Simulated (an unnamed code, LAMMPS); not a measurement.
**Electronic structure of free surface of ionic liquid triethylsulfonium formate with water at 380 K (81 atoms)**

What does DFT give for free surface of ionic liquid triethylsulfonium formate with water at 380 K (81 atoms) as built?

Main program and level: unnamed code; Kohn-Sham DFT, PBE+D4, PAW (set soft_2), plane waves.

### Step 1. Starting point

The cell holds 81 atoms: 21 C, 3 S, 50 H and 7 O. Cell: a = 8.668 Å, b = 8.668 Å, c = 21.472 Å, α = 90.0°, β = 90.0°, γ = 90.0°. 3 triethylsulfonium, 3 formate, 1 H2O placed at random, at 0.984 g/cm³, as a film with 10 Å of vacuum; overlaps pushed apart, then 10 ps at 430 K with MMFF94 bonds, angles, torsions, charges and radii (Halgren, J. Comput. Chem. 17, 490 (1996)) in harmonic and 12-6 forms; SPC/E water (Berendsen, Grigera and Straatsma, J. Phys. Chem. 91, 6269 (1987)); charges of ions scaled by 0.8. Snapshot after 30 ps at 380 K and fixed volume. Vacuum lies along c.

Limits known from the start: The network of contacts between molecules at the start is that of the classical potential that made the cell, and needn't be the one that DFT or experiment would give. Only the Γ point is sampled, in a cell whose shortest periodic width is 9 Å.

### Step 2. The classical run that made the cell

A classical potential supplies the starting structure, since it reaches far longer times than DFT.

This step: classical MD, MMFF94 bonds, angles, torsions, charges and radii (Halgren, J. Comput. Chem. 17, 490 (1996)) in harmonic and 12-6 forms; SPC/E water (Berendsen, Grigera and Straatsma, J. Phys. Chem. 91, 6269 (1987)); charges of ions scaled by 0.8 (LAMMPS 22 Jul 2025 - Update 4).

in.lmp

```
# free surface of ionic liquid triethylsulfonium formate with water
units real
atom_style full
boundary p p p
bond_style harmonic
angle_style harmonic
dihedral_style opls
improper_style harmonic
special_bonds lj 0 0 0.5 coul 0 0 0.75
read_data data.lmp
neigh_modify delay 0 every 1 check yes one 4000
comm_modify cutoff 12.0
timestep 0.5
thermo_style custom step time temp pe press density
thermo_modify norm yes
# push overlapping molecules apart
pair_style soft 2.6
pair_coeff * * 0.0
variable a equal ramp(1,60)
fix ad all adapt 1 pair soft a * * v_a
velocity all create 430 229674 mom yes dist gaussian
fix lim all nve/limit 0.03
fix lan all langevin 430 430 50 229675 zero yes
thermo 1000
run 3000 post no
unfix ad
pair_style lj/cut/coul/long 7.8
pair_modify mix arithmetic
pair_coeff 1 1 0.0678 3.3680   # C
pair_coeff 2 2 0.2681 3.6400   # S
pair_coeff 3 3 0.0216 2.5400   # H
pair_coeff 4 4 0.0763 3.0960   # O
pair_coeff 5 5 0.0678 3.4070   # C
pair_coeff 6 6 0.1553 3.1660   # O
# [... 20 lines left out ...]
compute msd all msd com yes
thermo 7500
fix md all nvt temp 380 380 100
run 30000 post no
print "== T380: mean square displacement over the hold $(c_msd[4]:%.2f) A^2"
unfix md
uncompute msd
write_dump all custom T380.dump id type xs ys zs modify sort id
```

Started as:

```sh
$ lmp -in in.lmp -log none -nocite
```

Numbers of over 12 decimals in the logs are rounded to 6 here.

The log of the run:

```text
LAMMPS (22 Jul 2025 - Update 4)
Reading data file ...
  orthogonal box = (0 0 0) to (8.66843 8.66843 21.47169)
  81 atoms
  orthogonal box = (0 0 0) to (8.66843 8.66843 21.47169)
  74 bonds
  127 angles
  135 dihedrals
  3 impropers
WARNING: Bond/angle/dihedral extent > half of periodic box length
   Step          Time           Temp          PotEng         Press         Density
         0   0              430            0.050799944    2314.3133      0.52572209
      1000   500            407.84736      1.4732498      3802.6738      0.52572209
      2000   1000           393.69728      1.2087493      6280.1656      0.52572209
[... 47 lines left out ...]
WARNING: Bond/angle/dihedral extent > half of periodic box length
   Step          Time           Temp          PotEng         Press         Density
[... 2 lines left out ...]
     30000   29000          352.393       -0.73969348    -3875.0354      0.52572209
     37500   36500          386.64267     -1.0175296     -5710.2107      0.52572209
     45000   44000          429.86687     -0.74275865     4148.7357      0.52572209
     47000   46000          415.41546     -0.85393486     2119.7735      0.52572209
WARNING: Bond/angle/dihedral extent > half of periodic box length
== T380: mean square displacement over the hold 48.20 A^2
```

The input also reads data.lmp (atoms, bonds and types; not printed here).

### Step 3. Plane-wave single point

One self-consistent run at the given positions yields energy and forces.

input.yaml

```yaml
crystal:
  lattice:
    - [8.66843, 0.0, 0.0]
    - [0.0, 8.66843, 0.0]
    - [0.0, 0.0, 21.47169]
  atoms:
    - { symbol: C, position: [0.48884, 0.70842, 0.51165] }
    - { symbol: C, position: [0.61945, 0.81875, 0.50367] }
    - { symbol: S, position: [0.78024, 0.70336, 0.46989] }
    - { symbol: C, position: [0.91327, 0.86079, 0.45511] }
    - { symbol: C, position: [0.05357, 0.80769, 0.42232] }
    - { symbol: C, position: [0.85818, 0.64966, 0.5491] }
    - { symbol: C, position: [0.91979, 0.49086, 0.54751] }
    - { symbol: H, position: [0.5194, 0.60605, 0.53586] }
    - { symbol: H, position: [0.40549, 0.76261, 0.54008] }
    - { symbol: H, position: [0.43034, 0.68019, 0.46969] }
    - { symbol: H, position: [0.58291, 0.92076, 0.47563] }
    - { symbol: H, position: [0.65397, 0.8679, 0.54718] }
    - { symbol: H, position: [0.9495, 0.91162, 0.49952] }
    - { symbol: H, position: [0.86313, 0.95702, 0.42222] }
    - { symbol: H, position: [0.10992, 0.92501, 0.41144] }
    - { symbol: H, position: [0.00459, 0.76528, 0.37964] }
    - { symbol: H, position: [0.1194, 0.73005, 0.45052] }
    - { symbol: H, position: [0.94406, 0.73938, 0.56307] }
    - { symbol: H, position: [0.75916, 0.66145, 0.58282] }
    - { symbol: H, position: [0.01963, 0.4798, 0.5166] }
    - { symbol: H, position: [0.83341, 0.40612, 0.53267] }
    - { symbol: H, position: [0.94528, 0.46411, 0.59607] }
    - { symbol: C, position: [0.60523, 0.89704, 0.11702] }
    - { symbol: C, position: [0.59182, 0.98474, 0.17911] }
    - { symbol: S, position: [0.72926, 0.13346, 0.1757] }
    - { symbol: C, position: [0.89656, 0.02352, 0.20629] }
    - { symbol: C, position: [0.04009, 0.12049, 0.1983] }
    - { symbol: C, position: [0.67829, 0.22484, 0.24734] }
    - { symbol: C, position: [0.57214, 0.35477, 0.2281] }
    - { symbol: H, position: [0.49614, 0.84144, 0.10851] }
    - { symbol: H, position: [0.70652, 0.81209, 0.11625] }
    - { symbol: H, position: [0.61231, 0.97518, 0.07819] }
    - { symbol: H, position: [0.62137, 0.90533, 0.21827] }
    - { symbol: H, position: [0.48085, 0.04795, 0.18542] }
    - { symbol: H, position: [0.87678, 0.98835, 0.25049] }
    - { symbol: H, position: [0.92389, 0.90922, 0.18215] }
    - { symbol: H, position: [0.04518, 0.2138, 0.22978] }
    - { symbol: H, position: [0.13447, 0.04147, 0.20329] }
    - { symbol: H, position: [0.05682, 0.18007, 0.153] }
    - { symbol: H, position: [0.6264, 0.14777, 0.27391] }
    - { symbol: H, position: [0.76865, 0.26916, 0.27657] }
    - { symbol: H, position: [0.48844, 0.32392, 0.19382] }
    - { symbol: H, position: [0.5029, 0.38264, 0.26952] }
    - { symbol: H, position: [0.62815, 0.45815, 0.20943] }
    - { symbol: C, position: [0.18045, 0.64355, 0.77186] }
    - { symbol: C, position: [0.11778, 0.49661, 0.74161] }
    - { symbol: S, position: [0.00839, 0.37538, 0.79224] }
    - { symbol: C, position: [0.82687, 0.47946, 0.77352] }
    - { symbol: C, position: [0.69165, 0.40937, 0.80801] }
    - { symbol: C, position: [0.97029, 0.2221, 0.7366] }
    - { symbol: C, position: [0.10885, 0.10733, 0.73994] }
    - { symbol: H, position: [0.26484, 0.61722, 0.8101] }
    - { symbol: H, position: [0.08249, 0.71173, 0.79048] }
    - { symbol: H, position: [0.23534, 0.72584, 0.74188] }
    - { symbol: H, position: [0.05306, 0.53668, 0.70093] }
    - { symbol: H, position: [0.22454, 0.4418, 0.72728] }
    - { symbol: H, position: [0.83824, 0.60297, 0.78835] }
    - { symbol: H, position: [0.80344, 0.47972, 0.72326] }
    - { symbol: H, position: [0.60016, 0.4895, 0.79375] }
    - { symbol: H, position: [0.64951, 0.29644, 0.79802] }
    - { symbol: H, position: [0.69637, 0.4163, 0.86076] }
    - { symbol: H, position: [0.94356, 0.2641, 0.68998] }
    - { symbol: H, position: [0.86541, 0.16334, 0.75255] }
    - { symbol: H, position: [0.08181, 0.98953, 0.73072] }
    - { symbol: H, position: [0.15752, 0.11553, 0.78661] }
    - { symbol: H, position: [0.19681, 0.11953, 0.70734] }
    - { symbol: O, position: [0.69471, 0.89061, 0.66503] }
    - { symbol: C, position: [0.60234, 0.78952, 0.68516] }
    - { symbol: O, position: [0.51362, 0.70707, 0.65405] }
    - { symbol: H, position: [0.61014, 0.75673, 0.7358] }
    - { symbol: O, position: [0.13459, 0.14961, 0.54004] }
    - { symbol: C, position: [0.2652, 0.16793, 0.56532] }
    - { symbol: O, position: [0.31615, 0.2635, 0.6047] }
    - { symbol: H, position: [0.3539, 0.1036, 0.53838] }
    - { symbol: O, position: [0.3191, 0.80128, 0.19877] }
    - { symbol: C, position: [0.28824, 0.69549, 0.23644] }
    - { symbol: O, position: [0.20464, 0.68424, 0.28595] }
    - { symbol: H, position: [0.35339, 0.5812, 0.22881] }
    - { symbol: O, position: [0.5809, 0.39612, 0.66493] }
    - { symbol: H, position: [0.49745, 0.3262, 0.64953] }
    - { symbol: H, position: [0.55424, 0.50538, 0.65457] }
kpoints:
  mp_grid: { grid: [1, 1, 1] }
hamiltonian:
  xc: pbe
  dispersion: d4
scf:
  occupations: { method: fixed }
output:
  forces: true
  populations: true
  dos:
    method: { smearing: { sigma: 0.1 } }
    de: 0.1
    projected: { site_lists: { C: [C], H: [H], O: [O], S: [S] } }
  eigenvalues: true
  write_density: true
  write_potential: true
  volumetric_format: npy
```

Started as:

```sh
$ dft run input.yaml --threads 8 --pin off --max-ram 15872MiB --backend cpu --events-out ev --progress --plain --runs-dir out
```

The log of the run:

```text
Engine: dft, aarch64-unknown-linux-gnu
Pseudopotentials: kind: paw
Pseudopotential: C, paw, valence charge 4, recommended cutoff 420 eV (normal), C.paw
Pseudopotential: S, paw, valence charge 6, recommended cutoff 420 eV (normal), S.paw
Pseudopotential: H, paw, valence charge 1, recommended cutoff 420 eV (normal), H.paw
Pseudopotential: O, paw, valence charge 6, recommended cutoff 420 eV (normal), O.paw
[... 5 lines on functional and potentials left out ...]
Crystal: 81 atoms, lattice volume = 1613.419 Å³
Basis set: ecut = 420 eV, 31607 PW (Γ), exchange–correlation on 120×120×288 points (8 copies of the dense FFT grid, shifted against one another)
Bands: 178, of which v1, the nominal top of the filled ones, is band 97 counted from 1 (96 counted from 0)
Symmetry: 1 space group operations
Space group: P1 (ITA 1), of the structure as read, at distance tolerance 1.2e-4 Å
k-points: 1
[... 9 lines on functional and potentials left out ...]
Initial density: superposition of atomic densities (neutral atoms: chi_scale 0, normalization atom), corrected by the library's trained network
Initial wavefunctions: pseudopotential atomic-orbital guess
Functional: x = pbe(κ = 0.804, μ = 0.219515), c = pbe(β = 0.066725)
SCF iter   1: F=—  HF=-12746.078953 eV  |F-HF|=—  |Δ(HF+E_count)|=         —  Δρ=7.28e-3  dr2=2.62e0  ethr=1.77e-3  ⟨swp⟩=5.0  Hψ=658  notcnv=0  defer=75
preconditioner: auto → Resta (q_TF=auto, 1.917 Å⁻¹)  ε∞=1.9  [insulator: Δε(μ)=3.194 eV  Ē_g=13.234 eV  n_scr=200 (ndim 8)  ℏωp=12.4 eV  f_vac=0.515  ε∞_Penn≈1.9  vacuum switching on, ρ_ref=1.3e-2 e/Å³]
SCF iter   2: F=—  HF=-12745.130966 eV  |F-HF|=—  |Δ(HF+E_count)|=   9.48e-1  Δρ=5.38e-3  dr2=4.95e-1  ethr=1.35e-3  ⟨swp⟩=2.0  Hψ=299  notcnv=0  defer=78
SCF iter   3: F=—  HF=-12745.012524 eV  |F-HF|=—  |Δ(HF+E_count)|=   1.18e-1  Δρ=3.23e-3  dr2=2.18e-1  ethr=2.55e-4  ⟨swp⟩=3.0  Hψ=305  notcnv=0  defer=78
SCF iter   4: F=—  HF=-12744.964474 eV  |F-HF|=—  |Δ(HF+E_count)|=   4.80e-2  Δρ=1.45e-3  dr2=3.50e-2  ethr=1.12e-4  ⟨swp⟩=3.0  Hψ=210  notcnv=0  defer=79
SCF iter   5: F=—  HF=-12744.959287 eV  |F-HF|=—  |Δ(HF+E_count)|=   5.19e-3  Δρ=5.05e-4  dr2=3.16e-3  ethr=1.80e-5  ⟨swp⟩=2.0  Hψ=304  notcnv=0  defer=79
SCF iter   6: F=—  HF=-12744.959186 eV  |F-HF|=—  |Δ(HF+E_count)|=   1.01e-4  Δρ=1.65e-4  dr2=2.80e-4  ethr=1.63e-6  ⟨swp⟩=2.0  Hψ=205  notcnv=0  defer=79
SCF iter   7: F=—  HF=-12744.959323 eV  |F-HF|=—  |Δ(HF+E_count)|=   1.37e-4  Δρ=8.21e-5  dr2=9.70e-5  ethr=1.44e-7  ⟨swp⟩=2.0  Hψ=202  notcnv=0  defer=78
SCF iter   8: F=—  HF=-12744.959315 eV  |F-HF|=—  |Δ(HF+E_count)|=   8.32e-6  Δρ=2.25e-5  dr2=5.41e-6  ethr=5.00e-8  ⟨swp⟩=3.0  Hψ=203  notcnv=0  defer=73
SCF iter   9: F=—  HF=-12744.959317 eV  |F-HF|=—  |Δ(HF+E_count)|=   1.94e-6  Δρ=7.32e-6  dr2=5.16e-7  ethr=2.79e-9  ⟨swp⟩=2.0  Hψ=202  notcnv=0  defer=74
SCF iter  10: F=—  HF=-12744.959317 eV  |F-HF|=—  |Δ(HF+E_count)|=   3.49e-7  Δρ=3.07e-6  dr2=1.17e-7  ethr=5.15e-11  ⟨swp⟩=26.0  Hψ=2033  notcnv=0
SCF iter  11: F=-12744.959317 eV  HF=-12744.959317 eV  |F-HF|=1.08e-8  |Δ(HF+E_count)|=   1.50e-8  Δρ=1.37e-6  dr2=2.50e-8  ethr=5.15e-11  ⟨swp⟩=11.0  Hψ=1008  notcnv=0
SCF 1 converged in 11 iterations: F = -12744.959317 eV  dr2 = 2.50e-8
  greatest PAW one-centre occupation: 0.873 electrons in one spin orbital (limit 2), on the O atom at site 68 (counted from 0), in its partial waves of l = 0
WARN: The output density's exchange-correlation potential varies sharply where the density is thin. Do not read a vacuum level from v_tot or v_xc, or from such a field of the output density. On a cell that repeats whose density bears no net charge and no dipole along the vacuum's axis use v_es (v_loc + v_h of the components); [...]
SCF converged after 11 iterations
Free energy (F): -12744.959317 eV
Harris-Foulkes:  -12744.959317 eV  (|F-HF|=1.08e-8)
Internal energy: -12744.959317 eV  (E = F + TS)
E sigma→0 (E₀):  -12744.959317 eV
Fermi energy:    -0.670143 eV
--- Per-component energies (eV) ---
  E_band       = -1856.771564
  E_kinetic    = 4149.615339
  E_local      = -26028.425383  (includes V_loc(G=0)·N_el)
  E_nonlocal   = 1079.331621
  E_hartree    = 11065.512324
  E_xc         = -2262.204614
  E_vxc        = -2743.114080  (∫ρ·V_xc dr)
  E_paw        = -5023.701933  (= ΣΔE_a)
  E_vpaw       = -445.151035  (= ΣTr[D̂ρ^β])
  E_aug_tail   = -0.050996  (compensation charges beyond the density's cutoff)
  E_ewald      = 4277.562456
  E_disp       = -2.598132  (pairwise vdW)
  E_smearing   = -0.000000  (= −TS)
  E_closure    = 0.000000  (closes the sum)
  Σ components = -12744.959317   (vs F -12744.959317, Δ=0.00e0)
--- Forces (eV/Å), atoms counted from 1 ---
  atom   1  C     -0.01471318     0.39060721    -0.06279396
  atom   2  C     -0.80753968     0.10511612    -1.27740610
  atom   3  S     -0.25068854     1.95623392     1.63648973
  atom   4  C     -0.40759008     2.04125443    -0.50865309
  atom   5  C     -0.13891609     2.23011932    -0.91496996
  atom   6  C     -0.78709466     0.63943091     0.36278264
  atom   7  C      0.05215456    -0.57622570    -0.07864549
  atom   8  H      0.35710317    -1.03639574     0.57617115
  atom   9  H     -0.98208083     0.66828458     1.01387570
  atom  10  H     -0.29511864    -0.36560838    -1.26191375
  atom  11  H      0.53108049    -0.63768512    -0.34123071
  atom  12  H      0.73491162     0.08024366     1.02314546
  atom  13  H     -0.62457004     0.33455084     0.16838045
  atom  14  H     -0.06473124    -1.50974470     1.51651196
[...]
atom  80  H      0.33071364     0.73923232    -0.22400696
  atom  81  H     -0.38538094    -0.63813634     0.17086509
  max |Σ_I F_I| component: 9.66e-5 eV/Å
--- Band table (eV) ---
  k-point 0: bands = ["-21.9661", "-21.7067", "-21.3034", "-20.8263", [... 162 levels ...], "6.0825", "6.1543", "6.1740", "6.2683", "6.3399", "6.4033", "6.4820", "6.5389", "6.5528", "6.5758", "6.6664", "6.7001"]
--- Löwdin populations: 81 sites ---
  site symbol       q [e]
     0      C      4.4906
     1      C      4.3283
     2      S      5.3008
[...]
80      H      0.6249
  spilling = 0.015758 (of n_electrons = 194.000000)
```

Wall time 5.7 s (8 threads of Arm Neoverse V2, shared host); peak memory 1.4 GiB; 40 s of CPU time.

The program notes that the exchange-correlation potential is rough where the density is thin.

Read from the output:

```yaml
free_energy: -12744.9593 eV
free_energy_per_atom: -157.3452 eV/atom
scf_cycles: 11
r_m_s_force_component: 0.9836 eV/Å
longest_force: 4.904 eV/Å
fermi_energy: -0.6701 eV
spacing_of_highest_filled_and_lowest_empty_level: 0.3907 eV
spilling_of_the_projection: 0.01576
```

Neighbours are counted within 1.34 Å (H-C), 1.21 Å (H-O), 1.85 Å (C-C), 1.68 Å (C-O), 2.21 Å (C-S).

Length of the force by element and coordination:

| element | coordination | atoms | mean length of the force (eV/Å) | spread | least | most |
| --- | --- | --- | --- | --- | --- | --- |
| C | all | 21 | 1.98 | 1.13 | 0.396 | 4.88 |
| C | 3 | 3 | 2.09 | 0.517 | 1.68 | 2.82 |
| C | 4 | 18 | 1.96 | 1.20 | 0.396 | 4.88 |
| H | all | 50 | 1.11 | 0.806 | 0.0791 | 4.90 |
| O | all | 7 | 1.04 | 0.630 | 0.0689 | 2.28 |
| O | 1 | 6 | 1.20 | 0.529 | 0.626 | 2.28 |
| O | 2 | 1 | 0.0689 | 0 | 0.0689 | 0.0689 |
| S | all | 3 | 2.64 | 0.0574 | 2.56 | 2.70 |

Löwdin charges by element and coordination (they lack the spilled electrons, 0.038 e an atom on average):

```
element  coordination  atoms  mean charge (e)  spread   least    most
      C           all     21           -0.285   0.298  -0.497   0.434
      C             3      3            0.428  0.0052   0.421   0.434
      C             4     18           -0.404  0.0692  -0.497  -0.293
      H           all     50            0.216  0.0613  0.0134   0.399
      O           all      7           -0.582  0.0829  -0.782  -0.525
      O             1      6           -0.548  0.0138  -0.564  -0.525
      O             2      1           -0.782       0  -0.782  -0.782
      S           all      3            0.766   0.051   0.699   0.823
```

Density of states as counts of states in windows of 1 eV (from the Fermi level), total and the larger projections:

```
from (eV)  to (eV)  total   C p  H s  O p  S p
      -10       -9    9.5   5.8  2.1  0.1  1.0
       -9       -8   15.8   8.4  3.4  0.9  1.1
       -8       -7   19.2  10.9  4.9  1.5  0.8
       -7       -6   25.1  13.7  6.3  1.5  2.4
       -6       -5   25.6  11.4  5.8  5.4  1.4
       -5       -4   16.7   7.0  3.6  4.0  1.4
       -4       -3    2.2   0.1  0.1  1.7  0.0
       -3       -2    1.0   0.0  0.0  1.0  0.0
       -2       -1    8.2   0.1  0.3  7.7  0.0
       -1        0    9.3   0.1  0.7  8.4  0.0
        0        1    5.5   1.1  0.5  1.2  1.5
        1        2   10.2   2.1  1.4  0.0  2.4
        2        3    9.3   1.3  2.4  0.0  0.6
        3        4   22.7   2.9  4.6  0.3  0.5
        4        5   32.8   5.7  6.3  1.5  0.6
```

With fixed occupations the program's Fermi level is the highest filled level.

Between -22 and -10 eV lie 60 more states.

The levels nearest the highest filled one (over half full), pooled over k-points and spins:

| level less the highest filled one (eV) | occupation |
| --- | --- |
| -1.04 | 2 |
| -0.942 | 2 |
| -0.930 | 2 |
| -0.778 | 2 |
| -0.491 | 2 |
| 0 | 2 |
| 0.391 | 0 |
| 0.866 | 0 |
| 1.05 | 0 |
| 1.37 | 0 |
| 1.39 | 0 |
| 1.71 | 0 |

Planar average of the electrostatic potential energy along the normal, with the Fermi level as zero, after a running mean with a triangular window 4 Å wide at its base:

```
height (Å)  potential energy (eV)
       0.0                   2.29
       0.6                   2.14
       1.2                   1.86
       1.8                   1.43
       2.4                   0.72
       3.0                  -0.21
       3.7                  -1.41
       4.3                  -1.87
       4.9                  -1.48
       5.5                  -0.40
       6.1                   0.95
       6.7                   2.06
       7.3                   2.62
       7.9                   2.61
       8.5                   2.17
       9.1                   1.54
       9.7                   0.95
      10.3                   0.50
      11.0                   0.41
      11.6                   0.79
      12.2                   1.57
      12.8                   2.26
      13.4                   2.56
      14.0                   2.19
      14.6                   1.36
      15.2                   0.35
      15.8                  -0.63
      16.4                  -1.03
      17.0                  -0.83
      17.6                   0.04
      18.3                   1.30
      18.9                   2.00
      19.5                   2.32
      20.1                   2.38
      20.7                   2.37
      21.3                   2.31
```

(Continued in part 2 of 2.)

[Logs are printed without paths, hosts, clocks, repeated set-up lines and the standing remarks that a program may print on its own settings, such as how far it seeks lower states.]

[Hosts, paths, dates, database ids (printed as entryN), source tags and the programs' standing remarks are cut or masked in the printed files.]

[The MMFF94 radii named for the starting cell were scaled by 0.96; in molecules described by MMFF94, hydrogen bound to N, O or S took a small fixed 12-6 site in their place.]
